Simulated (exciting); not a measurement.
# Sr L₃-edge absorption of SrAs2O6, all-electron BSE, part 3 of 3

How far do the exchange and direct terms reshape the Sr L₃ edge of SrAs2O6?

exciting sodium; X-ray absorption, core-level Bethe-Salpeter equation, exchange and statically screened direct term, Tamm-Dancoff, all-electron LAPW+lo LDA.

So far. Step 6 (Exchange alone): Maxima (height): 4.8 eV (0.53), 7.6 eV (0.61) and 15.4 eV (0.25). The spectrum is that of the independent-particle run within 1 %. Step 7 (Direct term alone): Maxima (height): -0.7 eV (1.00), 1.4 eV (0.83) and 11.5 eV (0.15). The spectrum is that of the singlet run within 1 %.

### 8. Another input

In this try the input is made faulty on purpose, to show what that does.

File input.xml:

```
<input>
  <title>SrAs2O6</title>
  <structure speciespath="." autormt="false" epslat="1.0e-5">
    <crystal>
      <basevect>9.2190370076 0.0000000000 0.0000000000</basevect>
      <basevect>-4.6095185038 7.9839202471 0.0000000000</basevect>
      <basevect>0.0000000000 0.0000000000 10.3010368865</basevect>
    </crystal>
    <species speciesfile="Sr.xml" rmt="2.151">
      <atom coord="0.0000000000 0.0000000000 0.0000000000"/>
    </species>
    <species speciesfile="As.xml" rmt="1.955">
      <atom coord="0.6666666667 0.3333333333 0.5000000000"/>
      <atom coord="0.3333333333 0.6666666667 0.5000000000"/>
    </species>
    <species speciesfile="O.xml" rmt="1.418">
      <atom coord="0.6164458800 0.0000000000 0.6905996400"/>
      <atom coord="0.3835541200 0.0000000000 0.3094003600"/>
      <atom coord="0.6164458800 0.6164458800 0.3094003600"/>
      <atom coord="0.3835541200 0.3835541200 0.6905996400"/>
      <atom coord="0.0000000000 0.3835541200 0.3094003600"/>
      <atom coord="0.0000000000 0.6164458800 0.6905996400"/>
    </species>
  </structure>
  <groundstate do="skip" xctype="LDA_PW" ngridk="3 3 3" rgkmax="6.5" gmaxvr="14" nempty="8" swidth="0.001" maxscl="100" epsengy="1e-5"/>
  <xs xstype="BSE" ngridk="3 3 3" ngridq="3 3 3" vkloff="0.097 0.273 0.493" rgkmax="6.5" nempty="7" gqmax="3" lmaxapwwf="5" lmaxemat="3" broad="0.02536" tevout="true">
    <energywindow intv="68.922 70.539" points="439"/>
    <screening screentype="full" nempty="75"/>
    <BSE xas="true" xasspecies="1" xasatom="1" xasedge="L3" bsetype="singlet" nstlxas="1 3"/>
    <qpointset>
      <qpoint>0 0 0</qpoint>
    </qpointset>
    <plan>
      <doonly task="writepmatxs"/>
      <doonly task="scrcoulint"/>
    </plan>
  </xs>
</input>
```

File input.xml for the exchange start (cutoff and plan only):

```
  gqmax="2"
  <plan>
    <doonly task="exccoulint"/>
  </plan>
```

File input.xml for the last start (plan only):

```
  <plan>
    <doonly task="bse"/>
  </plan>
```

The run is started by

```console
$ OMP_NUM_THREADS=1 mpirun -n 2 exciting
$ OMP_NUM_THREADS=1 mpirun -n 2 exciting
$ OMP_NUM_THREADS=2 exciting
```

Numbers of over 12 decimals in the logs are rounded to 6 here.

Output:

```text
| EXCITING SODIUM started for task writepmatxs ( 320)                          =
Info(writepmatxs): Momentum matrix elements finished
| EXCITING SODIUM started for task scrcoulint ( 440)                           =
Info(scrcoulintlauncher): Setting up screened Coulomb interaction matrix W.
Info(scrcoulintlauncher): Using momentum transfer vectors from list :   1 to  1
Info(scrcoulintlauncher): Calculating screened Coulomb interaction matrix W
Info(scrcoulintlauncher): Momentum transfer list index: iqmt=  1
[...]
Info(setup_bse_block): Setting up RR part of hamiltonian
Info(setup_bse_block): Singlet spin state
Info(bse): Diagonalizing RR Hamiltonian (TDA)
Info(bse): Invoking Lapack routine ZHEEVR
       324 eigen solutions found in the interval:
         i1=       1 i2=     324
Info(bse): Writing excition energies and oscillator strengths to text file.
Info(makespectrum_dist): Making spectrum using formula for coupling with time reversed AR basis.
Info(makespectrum_dist): Using formalism for vanishing momentum transfer.
Info(writederived): Writing quantities derived from the macroscopic dielectric function.
Info(bselauncher): Spectrum finished for iqmt=  1
Info(bselauncher): All done for BSE type singlet
```

Elapsed: 4 min, on 2 MPI ranks of Arm Neoverse V2, shared host.

The input has a fault: far too few conduction bands in the BSE. The spectrum differs from the singlet run by 95 % r.m.s. The highest maximum lies at 2.4 eV (0.10), against -0.7 eV (1.00). The first bright state moves from -0.84 to 0.29 eV. Transitions to the missing bands are absent and can't mix into the lines that are left.

| E (eV) | first run | this run |
| --- | --- | --- |
| -6.0 | 0.03 | 0.00 |
| -5.0 | 0.04 | 0.00 |
| -4.0 | 0.06 | 0.00 |
| -3.0 | 0.11 | 0.00 |
| -2.0 | 0.26 | 0.00 |
| -1.0 | 0.87 | 0.01 |
| 0.0 | 0.81 | 0.03 |
| 1.0 | 0.76 | 0.04 |
| 2.0 | 0.56 | 0.08 |
| 3.0 | 0.25 | 0.07 |
| 4.0 | 0.17 | 0.02 |
| 5.0 | 0.12 | 0.01 |
| 6.0 | 0.10 | 0.00 |
| 7.0 | 0.09 | 0.00 |
| 8.0 | 0.10 | 0.00 |
| 9.0 | 0.09 | 0.00 |
| 10.0 | 0.10 | 0.00 |
| 11.0 | 0.14 | 0.00 |
| 12.0 | 0.14 | 0.00 |
| 13.0 | 0.13 | 0.00 |
| 14.0 | 0.11 | 0.00 |
| 15.0 | 0.09 | 0.00 |
| 16.0 | 0.08 | 0.00 |
| 17.0 | 0.09 | 0.00 |
| 18.0 | 0.08 | 0.00 |
| 19.0 | 0.08 | 0.00 |
| 20.0 | 0.08 | 0.00 |

### 9. Ground state with other settings

In this try the input is made faulty on purpose, to show what that does.

Edit input.xml of step 8 so:

```diff
@@ -24,15 +24,3 @@
   </structure>
-  <groundstate do="skip" xctype="LDA_PW" ngridk="3 3 3" rgkmax="6.5" gmaxvr="14" nempty="8" swidth="0.001" maxscl="100" epsengy="1e-5"/>
-  <xs xstype="BSE" ngridk="3 3 3" ngridq="3 3 3" vkloff="0.097 0.273 0.493" rgkmax="6.5" nempty="7" gqmax="3" lmaxapwwf="5" lmaxemat="3" broad="0.02536" tevout="true">
-    <energywindow intv="68.922 70.539" points="439"/>
-    <screening screentype="full" nempty="75"/>
-    <BSE xas="true" xasspecies="1" xasatom="1" xasedge="L3" bsetype="singlet" nstlxas="1 3"/>
-    <qpointset>
-      <qpoint>0 0 0</qpoint>
-    </qpointset>
-    <plan>
-      <doonly task="writepmatxs"/>
-      <doonly task="scrcoulint"/>
-    </plan>
-  </xs>
+  <groundstate do="fromscratch" xctype="LDA_PW" ngridk="3 3 3" rgkmax="3.5" gmaxvr="14" nempty="8" swidth="0.001" maxscl="100" epsengy="1e-5"/>
 </input>
```

File SPECIES.xml, added lines:

```
<lo l="L">  <!-- L = 0, 1, 2 -->
  <wf matchingOrder="0" trialEnergy="0.1500" searchE="false"/>
  <wf matchingOrder="1" trialEnergy="0.1500" searchE="false"/>
  <wf matchingOrder="0" trialEnergy="0.9000" searchE="false"/>
</lo>
```

The run is started by

```console
$ OMP_NUM_THREADS=1 mpirun -n 2 exciting
```

Output:

```text
EXCITING SODIUM started
********************************************************************************
* Ground-state run starting from atomic densities                              *
********************************************************************************
+ Starting initialization                                                      +
[... lattice and species ...]
 Spin treatment                             :    spin-unpolarised
 Number of Bravais lattice symmetries       :      24
[...]
+ Self-consistent loop stopped                                                 +
 STATE.OUT is written
********************************************************************************
* Groundstate module stopped                                                   *
********************************************************************************
 Total time spent (seconds)                 :        42.84
- CAUTION! Warnings have been written in file WARNING.OUT !                    -
| EXCITING SODIUM stopped                                                      =
[key lines of the parts left out:]
Total energy                               :     -8139.06966671
Fermi energy                               :         0.18698617
```

Elapsed: 44 s, on 2 MPI ranks.

Against the second ground state the total energy moves by 6938 meV an atom and the gap by -0.86 eV.

### 10. Another input

Edit input.xml of step 9 so:

```diff
@@ -24,3 +24,19 @@
   </structure>
-  <groundstate do="fromscratch" xctype="LDA_PW" ngridk="3 3 3" rgkmax="3.5" gmaxvr="14" nempty="8" swidth="0.001" maxscl="100" epsengy="1e-5"/>
+  <groundstate do="skip" xctype="LDA_PW" ngridk="3 3 3" rgkmax="3.5" gmaxvr="14" nempty="8" swidth="0.001" maxscl="100" epsengy="1e-5"/>
+  <xs xstype="BSE" ngridk="3 3 3" ngridq="3 3 3" vkloff="0.097 0.273 0.493" rgkmax="3.5" nempty="47" gqmax="3" lmaxapwwf="5" lmaxemat="3" broad="0.02536" tevout="true">
+    <energywindow intv="68.919 70.536" points="439"/>
+    <screening screentype="full" nempty="75"/>
+    <BSE xas="true" xasspecies="1" xasatom="1" xasedge="L3" bsetype="singlet" nstlxas="1 43"/>
+    <qpointset>
+      <qpoint>0 0 0</qpoint>
+    </qpointset>
+    <plan>
+      <doonly task="xsgeneigvec"/>
+      <doonly task="writepmatxs"/>
+      <doonly task="scrgeneigvec"/>
+      <doonly task="scrwritepmat"/>
+      <doonly task="screen"/>
+      <doonly task="scrcoulint"/>
+    </plan>
+  </xs>
 </input>
```

The run is started by

```console
$ OMP_NUM_THREADS=1 mpirun -n 2 exciting
```

Output:

```text
| EXCITING SODIUM started for task xsgeneigvec ( 301)                          =
One-shot GS runs for BSE calculations
One-shot GS runs for k+qmt/2 grids
Info(xsgeneigvec): Generating eigenvectors for Q-point      1
Info(xsgeneigvec): Generation of eigenvectors finished
| EXCITING SODIUM started for task writepmatxs ( 320)                          =
Info(writepmatxs): Momentum matrix elements finished
| EXCITING SODIUM started for task scrgeneigvec ( 401)                         =
One-shot GS runs for BSE calculations
One-shot GS runs for k+qmt/2 grids
Info(xsgeneigvec): Generating eigenvectors for Q-point      1
Using screening GS parameters.
Info(xsgeneigvec): Generation of eigenvectors finished
| EXCITING SODIUM started for task scrwritepmat ( 420)                         =
Info(writepmatxs): Momentum matrix elements finished
Info(scrwritepmat): Momentum matrix elements for screening finished
| EXCITING SODIUM started for task screen ( 430)                               =
Info(screenlauncher): Calculating screening for unshifted q-grid.
Info(screenlauncher): Number of q points:       7
Info(screenlauncher): lowest (partially)  unoccupied state:     39
Info(screenlauncher): highest (partially) occupied state  :     38
Info(screenlauncher): number of occupied states considered:   38
Info(screenlauncher): number of unoccupied states considered:   76
Info(screenlauncher): Starting loop over q-points
Info(screenlauncher): Screening for unshifted q-grid finished
Info(screenlauncher): Screening finished
| EXCITING SODIUM started for task scrcoulint ( 440)                           =
Info(scrcoulintlauncher): Setting up screened Coulomb interaction matrix W.
Info(scrcoulintlauncher): Using momentum transfer vectors from list :   1 to  1
Info(scrcoulintlauncher): Calculating screened Coulomb interaction matrix W
Info(scrcoulintlauncher): Momentum transfer list index: iqmt=  1
Info(scrcoulintlauncher): Momentum transfer: vqmtl=   0.000   0.000   0.000
Info(scrcoulintlauncher): Calculating RR block of W
Info(scrcoulint): Inspecting occupations...
Info(setranges_modxs): Number of non-reduced k-points:       27
Info(setranges_modxs): Number of states considered:       86
Info(setranges_modxs): Number of (partially) occupied states:       28
Info(setranges_modxs): Highest (partially) occupied states:       38
Info(setranges_modxs): Number of (partially) unoccupied states:       48
Info(setranges_modxs): Lowest (partially) unoccupied states:       39
Info(scrcoulint): Selecting transitions...
Info(select_transitions): Inspecting transitions in the  band interval:
  lowest occupied state:   7
  highest occupied state:  10
  lowest unoccupied state:  39
  highest unoccupied state:  81
  Opening gap with a scissor of:      0.000/H      0.000/eV
Info(select_transitions): Number of participating transitions:    4644
Info(scrcoulint): Size of file SCCLI will be about     0.166636 GB
Info(scrcoulint): Using q-grid
Info(scrcoulint): Number of reduced q-points:      7
Info(scrcoulint): Number of non-reduced q-points:     27
    2.468265162    
Warning(init2/xs): input%xs%gqmax >= gkmax:    3.000000000       2.468265162    
Warning(init2/xs): input%xs%gqmax >= gkmax:    3.000000000       2.468265162    
Warning(init2/xs): input%xs%gqmax >= gkmax:    3.000000000       2.468265162    
Warning(init2/xs): input%xs%gqmax >= gkmax:    3.000000000       2.468265162    
Warning(init2/xs): input%xs%gqmax >= gkmax:    3.000000000       2.468265162    
Warning(init2/xs): input%xs%gqmax >= gkmax:    3.000000000       2.468265162    
mkdir: cannot create directory ‘EMATRAD’: File exists
Warning(init2offs/xs): input%xs%gqmax >= gkmax:    3.000000000       2.468265162    
Warning(init2offs/xs): input%xs%gqmax >= gkmax:    3.000000000       2.468265162    
Warning(init2offs/xs): input%xs%gqmax >= gkmax:    3.000000000       2.468265162    
Warning(init2offs/xs): input%xs%gqmax >= gkmax:    3.000000000       2.468265162
```

Run time: 5 min. Hardware: 2 MPI ranks.

The run was cut off at its time limit.

What this input changed: basis cutoff rgkmax from 6.5 to 3.5.

### 11. From independent particles to the full kernel

| level | curve passes 0.15 (eV) | highest maximum (eV) | its height |
| --- | --- | --- | --- |
| IP | 3.1 | 7.6 | 0.61 |
| RPA | 3.1 | 7.6 | 0.61 |
| direct only | -2.5 | -0.7 | 1.00 |
| singlet | -2.5 | -0.7 | 1.00 |

| E (eV) | IP | RPA | direct only | singlet |
| --- | --- | --- | --- | --- |
| -6.0 | 0.01 | 0.01 | 0.03 | 0.03 |
| -5.0 | 0.01 | 0.01 | 0.04 | 0.04 |
| -4.0 | 0.01 | 0.01 | 0.06 | 0.06 |
| -3.0 | 0.01 | 0.01 | 0.11 | 0.11 |
| -2.0 | 0.01 | 0.01 | 0.26 | 0.26 |
| -1.0 | 0.02 | 0.02 | 0.88 | 0.87 |
| 0.0 | 0.03 | 0.03 | 0.81 | 0.81 |
| 1.0 | 0.05 | 0.05 | 0.76 | 0.76 |
| 2.0 | 0.07 | 0.07 | 0.55 | 0.56 |
| 3.0 | 0.14 | 0.14 | 0.24 | 0.25 |
| 4.0 | 0.39 | 0.39 | 0.17 | 0.17 |
| 5.0 | 0.52 | 0.52 | 0.12 | 0.12 |
| 6.0 | 0.43 | 0.43 | 0.10 | 0.10 |
| 7.0 | 0.52 | 0.52 | 0.09 | 0.09 |
| 8.0 | 0.58 | 0.58 | 0.10 | 0.10 |
| 9.0 | 0.34 | 0.34 | 0.08 | 0.09 |
| 10.0 | 0.21 | 0.21 | 0.10 | 0.10 |
| 11.0 | 0.15 | 0.15 | 0.14 | 0.14 |
| 12.0 | 0.16 | 0.16 | 0.14 | 0.14 |
| 13.0 | 0.17 | 0.17 | 0.13 | 0.13 |
| 14.0 | 0.19 | 0.19 | 0.11 | 0.11 |
| 15.0 | 0.25 | 0.25 | 0.09 | 0.09 |
| 16.0 | 0.22 | 0.22 | 0.08 | 0.08 |
| 17.0 | 0.17 | 0.17 | 0.09 | 0.09 |
| 18.0 | 0.17 | 0.17 | 0.08 | 0.08 |
| 19.0 | 0.16 | 0.16 | 0.08 | 0.08 |
| 20.0 | 0.16 | 0.16 | 0.08 | 0.08 |

### 12. Outcome

```json
{
 "absorber and edge": "Sr L₃, atom 1",
 "surroundings": "6 O at 2.52 Å (distorted octahedral, site symmetry -3m)",
 "first bright state": "-0.84 eV from the Kohn–Sham onset, on this mesh",
 "highest maximum": "-0.7 eV",
 "cost of the BSE run": "34 min on 2 MPI ranks of Arm Neoverse V2, shared host; the last task ran on as many threads"
}
```

**Reading.** Is a core exciton bound? Yes on this mesh: the first bright state (over 5 % of the brightest) lies at -0.84 eV from the Kohn–Sham onset and at -1.25 eV from the lowest bare transition of its own mesh. Exchange alone changes the independent-particle spectrum by 0.1 % r.m.s. Leaving exchange out of the full kernel changes the spectrum by 0.2 % r.m.s. Binding energies aren't converged on 27 k points, and fine structure above the first lines is partly noise of the mesh. Exchange and the short-range direct term aren't converged in the kernel cutoff. The zero comes from the unshifted 3×3×3 ground-state mesh; it is exact only where the band minimum lies on that mesh. The conduction states carry no spin here, so the exchange coupling to the spinor core hole is only partly held. This core level is treated alone, with no coupling to its spin–orbit partner. The Kohn–Sham onset, 1887 eV, is no photon energy (tabulated edge of the element: 1940 eV): the scale needs a rigid shift. No quasiparticle correction widens the gap or stretches the bands. Vibrations and energy-dependent lifetimes are left out. The structure is a Materials Project entry, computed there, and may be a hypothetical form.

[Banner, clock and machine lines of the logs are left out without a mark of their own.]

[Logs are printed without paths, hosts, clocks, repeated set-up lines and the standing remarks that a program may print on its own settings, such as how far it seeks lower states.]

[Hosts, paths, dates, database ids (printed as entryN), source tags and the programs' standing remarks are cut or masked in the printed files.]
